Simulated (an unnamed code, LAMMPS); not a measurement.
# Aqueous Cd2+ and formate, 6.8 mol of salt per kg of water at 300 K (168 atoms), the geometry as built

41 H2O, 5 Cd2+, 10 formate placed at random, at 1.9 g/cm³; overlaps pushed apart, then 10 ps at 420 K with divalent ions of Li, Roberts, Chakravorty and Merz (J. Chem. Theory Comput. 9, 2733 (2013)); MMFF94 bonds, angles, torsions, charges and radii (Halgren, J. Comput. Chem. 17, 490 (1996)) in harmonic and 12-6 forms; SPC/E water (Berendsen, Grigera and Straatsma, J. Phys. Chem. 91, 6269 (1987)). Snapshot after 20 ps at 300 K and fixed volume.

Geometry: the geometry as built. Computed with the unnamed code: Kohn-Sham DFT, PBE+D4, PAW (set soft_2), plane waves; cutoff 420 eV, Γ point, fixed occupations; density 1.90 g/cm³.

Cell vectors (Å):

```
11.521 0.000 0.000
0.000 11.521 0.000
0.000 0.000 11.521
```

Positions (Å):

```
1 O 5.300 8.368 10.663
2 C 6.452 7.896 10.670
3 O 7.271 7.795 9.676
4 H 6.875 7.635 0.143
5 O 1.434 2.504 5.446
6 C 1.251 3.373 6.376
7 O 0.353 4.304 6.381
8 H 1.999 3.405 7.207
9 O 8.936 0.321 9.766
10 C 9.287 10.707 9.376
11 O 8.638 10.002 8.495
12 H 10.337 10.284 9.771
13 O 5.938 4.373 9.143
14 C 5.404 4.819 10.240
15 O 5.933 4.761 11.364
16 H 4.465 5.506 10.128
17 O 1.242 8.625 5.022
18 C 1.115 8.138 3.883
19 O 1.689 7.147 3.366
20 H 0.337 8.649 3.170
21 O 2.514 4.815 2.375
22 C 2.299 3.623 2.068
23 O 2.580 2.617 2.787
24 H 1.450 3.460 1.412
25 O 9.249 9.520 4.066
26 C 9.476 10.754 3.943
27 O 9.506 11.426 2.884
28 H 9.576 11.268 4.943
29 O 10.025 2.188 0.291
30 C 10.710 3.261 0.396
31 O 10.708 3.945 1.462
32 H 11.138 3.664 10.958
33 O 7.509 2.470 3.325
34 C 8.368 3.052 4.029
35 O 8.867 4.209 3.884
36 H 8.819 2.365 4.830
37 O 1.818 11.362 2.555
38 C 2.679 10.541 2.178
39 O 3.908 10.535 2.428
40 H 2.294 9.613 1.687
41 O 2.698 3.059 9.585
42 H 3.044 3.764 8.967
43 H 1.940 2.575 9.147
44 O 7.423 2.793 0.874
45 H 7.509 2.667 1.863
46 H 6.900 3.625 0.689
47 O 1.019 8.820 10.110
48 H 1.244 9.507 10.802
49 H 1.269 9.164 9.205
50 O 6.703 9.272 4.585
51 H 7.669 9.298 4.329
52 H 6.264 10.130 4.319
53 O 6.152 0.225 3.654
54 H 6.713 0.984 3.322
55 H 5.508 11.472 2.940
56 O 3.453 10.656 10.060
57 H 3.259 0.040 10.437
58 H 4.032 10.147 10.698
59 O 8.151 11.491 0.774
60 H 7.305 10.995 0.971
61 H 8.790 11.373 1.534
62 O 0.753 11.311 5.155
63 H 0.693 10.319 5.264
64 H 0.085 0.231 5.754
65 O 1.997 9.520 7.396
66 H 2.701 10.229 7.365
67 H 1.819 9.185 6.471
68 O 8.081 5.693 1.272
69 H 7.997 6.671 1.080
70 H 7.421 5.187 0.717
71 O 0.678 0.492 0.295
72 H 11.450 1.149 0.383
73 H 0.848 0.061 1.181
74 O 7.598 0.633 6.785
75 H 7.220 0.095 6.032
76 H 7.889 0.020 7.520
77 O 6.420 1.058 10.114
78 H 5.590 0.864 10.638
79 H 6.172 1.313 9.180
80 O 3.235 6.973 0.877
81 H 2.375 6.589 0.543
82 H 3.870 7.084 0.112
83 O 5.089 5.451 2.224
84 H 5.048 4.603 2.753
85 H 5.502 5.269 1.332
86 O 3.877 1.563 0.255
87 H 3.120 1.441 0.896
88 H 3.579 2.137 11.014
89 O 3.734 5.535 4.777
90 H 4.267 4.694 4.692
91 H 3.608 5.754 5.745
92 O 4.128 11.346 7.468
93 H 4.564 0.692 7.706
94 H 3.882 10.856 8.304
95 O 11.237 4.861 8.870
96 H 10.974 4.014 9.332
97 H 11.336 4.688 7.890
98 O 4.177 5.473 7.607
99 H 4.024 6.386 7.985
100 H 4.960 5.050 8.063
101 O 10.400 1.149 6.944
102 H 9.485 0.790 6.755
103 H 10.463 2.090 6.613
104 O 7.893 5.968 7.613
105 H 7.250 5.431 8.159
106 H 8.641 5.379 7.305
107 O 9.281 7.034 3.617
108 H 8.857 6.647 4.436
109 H 9.249 8.032 3.664
110 O 5.843 10.178 0.980
111 H 5.008 10.249 1.524
112 H 5.711 9.505 0.252
113 O 10.801 6.762 1.234
114 H 10.533 7.717 1.107
115 H 0.204 6.625 0.878
116 O 9.350 8.259 6.232
117 H 9.370 9.010 5.572
118 H 10.272 7.888 6.342
119 O 9.779 9.047 1.354
120 H 9.709 9.685 0.587
121 H 9.466 9.497 2.191
122 O 10.170 7.595 8.839
123 H 10.562 6.691 8.669
124 H 10.827 8.154 9.345
125 O 0.001 5.235 3.909
126 H 0.688 5.911 3.643
127 H 0.276 4.798 4.765
128 O 4.430 8.199 3.456
129 H 5.260 8.292 4.007
130 H 4.119 9.105 3.166
131 O 3.707 0.942 4.824
132 H 4.578 0.823 4.349
133 H 3.848 0.839 5.809
134 O 6.486 8.884 7.180
135 H 6.570 9.167 6.225
136 H 5.520 8.758 7.406
137 O 3.795 7.917 8.535
138 H 4.305 8.009 9.390
139 H 3.114 8.646 8.474
140 O 0.129 6.972 6.540
141 H 0.496 6.045 6.465
142 H 0.662 7.590 5.961
143 O 8.283 2.973 9.431
144 H 7.475 3.560 9.372
145 H 8.764 2.979 8.554
146 O 5.181 3.412 3.992
147 H 6.052 3.004 3.716
148 H 4.441 2.759 3.830
149 O 5.462 2.273 7.912
150 H 5.510 3.191 8.307
151 H 6.250 2.126 7.315
152 O 0.378 1.716 9.169
153 H 11.427 1.244 8.425
154 H 0.314 1.168 10.004
155 O 11.374 1.871 3.062
156 H 10.759 1.093 2.929
157 H 11.080 2.630 2.481
158 O 0.930 6.384 10.937
159 H 0.704 5.763 10.187
160 H 0.855 7.330 10.621
161 O 9.447 4.355 6.294
162 H 9.339 4.249 5.305
163 H 10.416 4.299 6.532
164 Cd 3.378 6.438 2.945
165 Cd 8.269 1.634 11.004
166 Cd 8.298 8.076 8.073
167 Cd 1.774 1.313 3.967
168 Cd 9.820 5.280 2.507
```

Predict the forces and charges.

Columns: atom, q, fx, fy, fz (forces in eV/Å, q the Löwdin charge in e).

```
1 -0.46 -1.274 -0.138 -0.081
2 0.44 3.043 -0.104 -1.686
3 -0.56 -4.086 -1.023 5.679
4 0.11 -0.061 -0.087 0.082
5 -0.53 -1.644 4.482 5.462
6 0.44 1.258 -0.924 -1.339
7 -0.45 1.609 -1.113 -0.244
8 0.16 -0.370 -0.147 -0.257
9 -0.53 2.373 -3.553 -3.510
10 0.44 0.558 -1.027 -0.748
11 -0.57 1.757 4.727 1.923
12 0.08 -1.740 0.468 -0.461
13 -0.45 -0.041 0.608 1.656
14 0.46 -0.114 1.513 -0.953
15 -0.41 0.061 -0.259 -0.071
16 0.13 0.917 -1.317 0.053
17 -0.44 0.449 0.516 0.300
18 0.47 -1.836 1.277 -2.553
19 -0.54 -4.945 2.348 1.802
20 0.11 0.946 -0.454 0.919
21 -0.54 -1.654 -4.193 -2.047
22 0.44 -2.043 0.443 1.838
23 -0.60 3.301 2.457 -2.783
24 0.13 0.179 -0.163 -1.386
25 -0.44 0.078 0.063 -0.786
26 0.44 -0.086 1.811 0.784
27 -0.41 0.660 -0.419 1.120
28 0.12 0.152 0.129 -0.717
29 -0.54 3.981 1.141 1.173
30 0.44 -2.088 -0.036 -0.636
31 -0.54 2.758 -3.233 -2.762
32 0.13 0.321 -0.096 0.932
33 -0.42 -0.280 0.222 -0.166
34 0.47 1.566 -1.401 0.872
35 -0.50 -2.528 -2.530 1.810
36 0.13 -0.415 0.983 -0.394
37 -0.49 -0.021 -1.615 -1.767
38 0.44 -0.550 -1.434 0.136
39 -0.45 -0.146 0.957 0.740
40 0.13 0.005 0.179 -0.369
41 -0.71 0.401 0.541 -0.605
42 0.38 -0.547 -0.810 0.565
43 0.38 0.321 0.308 0.368
44 -0.76 -1.751 2.669 1.576
45 0.37 -0.153 0.272 -0.267
46 0.37 0.142 -1.340 -0.027
47 -0.65 -0.174 1.246 0.153
48 0.41 -0.159 -0.539 -1.261
49 0.40 0.086 -0.037 0.642
50 -0.66 -0.423 0.250 0.161
51 0.38 -0.984 0.200 -0.048
52 0.38 1.063 -0.436 -0.093
53 -0.67 -0.859 0.188 -0.621
54 0.39 -0.186 -0.540 0.266
55 0.39 0.719 0.376 0.430
56 -0.68 0.017 -0.029 0.628
57 0.39 0.544 -0.944 0.146
58 0.39 -0.562 0.957 -0.735
59 -0.77 -0.013 -1.731 1.322
60 0.38 0.012 -0.031 -0.096
61 0.37 -0.791 0.145 -0.305
62 -0.74 -1.461 -0.855 1.188
63 0.38 0.153 0.664 -0.209
64 0.38 0.536 -0.542 -0.131
65 -0.69 0.217 0.571 0.241
66 0.39 -1.073 -0.455 -0.766
67 0.39 0.596 0.280 0.916
68 -0.71 -1.333 0.862 -1.156
69 0.40 -0.038 -1.340 0.094
70 0.38 0.819 1.143 0.258
71 -0.74 -0.429 0.061 -0.216
72 0.37 0.464 -0.957 0.351
73 0.38 -0.301 0.753 -0.525
74 -0.68 0.217 -0.329 -0.733
75 0.40 0.421 0.365 1.255
76 0.39 -0.690 -0.364 -0.370
77 -0.74 -2.646 -0.836 -0.206
78 0.39 0.771 0.312 -0.662
79 0.37 -0.336 0.061 0.718
80 -0.73 -0.182 0.798 -2.587
81 0.38 0.768 0.165 -0.593
82 0.38 -0.886 0.077 0.864
83 -0.76 2.316 -1.228 -0.441
84 0.37 0.492 0.245 -0.434
85 0.37 -0.879 0.053 0.725
86 -0.70 -0.541 -0.170 -0.201
87 0.39 0.744 0.520 -0.969
88 0.39 -0.336 -0.204 0.739
89 -0.76 0.320 -1.228 2.891
90 0.39 -0.197 0.643 0.550
91 0.40 0.715 -0.557 -0.611
92 -0.72 0.061 0.096 -0.078
93 0.38 -0.463 -0.643 0.375
94 0.38 0.824 1.074 0.167
95 -0.67 -0.487 -0.428 0.507
96 0.38 0.300 0.873 -1.045
97 0.37 0.529 -0.236 0.978
98 -0.75 -0.408 -0.204 -0.095
99 0.38 0.068 -0.277 -0.136
100 0.36 -0.630 0.701 -0.532
101 -0.65 0.200 0.462 -0.658
102 0.38 0.275 0.842 0.170
103 0.39 -0.596 -1.119 0.190
104 -0.74 -0.707 -1.473 0.421
105 0.38 0.867 0.631 -0.631
106 0.38 -0.599 -0.168 -0.370
107 -0.74 -1.205 0.310 1.506
108 0.40 0.542 1.114 -0.745
109 0.38 0.071 -1.066 0.069
110 -0.73 0.631 -0.081 -0.667
111 0.37 0.404 -0.402 -0.645
112 0.37 -0.250 0.619 0.925
113 -0.77 0.975 0.689 -0.159
114 0.38 0.037 -0.491 0.425
115 0.37 -1.194 -0.180 -0.213
116 -0.76 0.897 0.393 -1.191
117 0.37 0.153 -0.884 0.447
118 0.38 -0.361 -0.205 -0.123
119 -0.66 -0.349 1.109 -0.795
120 0.40 -0.200 -0.529 1.244
121 0.37 0.380 -0.369 -1.171
122 -0.73 2.761 -0.830 1.444
123 0.39 -0.089 0.893 0.513
124 0.38 -0.500 -0.827 -0.555
125 -0.76 1.195 -0.156 0.711
126 0.37 -0.469 -0.766 0.352
127 0.37 -0.371 0.443 -0.814
128 -0.75 1.058 1.516 0.936
129 0.40 -0.546 0.148 -0.635
130 0.38 0.738 -0.588 0.215
131 -0.73 1.917 -0.259 1.122
132 0.37 -0.359 -0.268 0.804
133 0.40 -0.043 -0.218 -1.014
134 -0.75 -1.961 0.555 -0.553
135 0.37 -0.457 -0.435 0.227
136 0.39 0.994 0.028 -0.236
137 -0.69 0.185 0.403 0.379
138 0.36 -0.252 0.422 -0.560
139 0.37 0.446 -0.980 -0.228
140 -0.71 0.501 -0.591 0.213
141 0.37 -0.396 1.197 -0.115
142 0.37 -0.046 -0.852 0.536
143 -0.73 0.547 2.228 -2.920
144 0.38 0.356 -0.146 -0.318
145 0.40 -0.772 0.112 0.977
146 -0.66 -0.610 -0.648 -0.261
147 0.38 -0.701 0.241 0.236
148 0.38 0.631 0.632 0.050
149 -0.67 0.618 -0.833 -1.183
150 0.38 0.078 -0.646 -0.233
151 0.39 -0.758 0.235 0.587
152 -0.70 -0.228 -0.508 0.186
153 0.39 0.180 0.242 0.822
154 0.39 0.133 0.282 -1.059
155 -0.76 -1.635 -0.051 -0.496
156 0.38 0.072 0.865 -0.077
157 0.37 0.061 -0.564 0.516
158 -0.69 0.716 -0.538 -0.557
159 0.39 0.119 0.666 0.536
160 0.37 0.309 -0.642 -0.356
161 -0.72 -0.111 -0.527 1.367
162 0.37 0.398 0.623 0.560
163 0.35 -1.075 0.034 -1.056
164 1.61 5.008 1.887 -0.149
165 1.61 -1.479 0.267 1.045
166 1.59 -0.123 -1.297 -2.886
167 1.60 -0.799 -2.542 0.206
168 1.60 0.014 3.354 -0.194
```

The force components of 1.2 eV/Å r.m.s. hold both thermal displacement and the mismatch between the potential that made the cell and DFT, above all in bond lengths inside molecules. The network of contacts between molecules at the start is that of the classical potential that made the cell, and needn't be the one that DFT or experiment would give. The density was typed from a rule of thumb and may lie off the real one at this temperature. Only the Γ point is sampled, in a cell whose shortest periodic width is 12 Å. The Löwdin charges lack the electrons that the projection spills, 0.034 e an atom on average.

The r.m.s. force component is 1.15 eV/Å; the longest force, 7.25 eV/Å, acts on O5.

The run (unnamed code, SCF and DOS, PBE+D4, Cd5H92C10O61, 168 atoms, k-mesh 1×1×1, cutoff 420 eV) took 39 s on 4 threads of Arm Neoverse V1, shared host.

[Logs are printed without paths, hosts, clocks, repeated set-up lines and the standing remarks that a program may print on its own settings, such as how far it seeks lower states.]

[Hosts, paths, dates, database ids (printed as entryN), source tags and the programs' standing remarks are cut or masked in the printed files.]

[The MMFF94 radii named for the starting cell were scaled by 0.96; in molecules described by MMFF94, hydrogen bound to N, O or S took a small fixed 12-6 site in their place.]
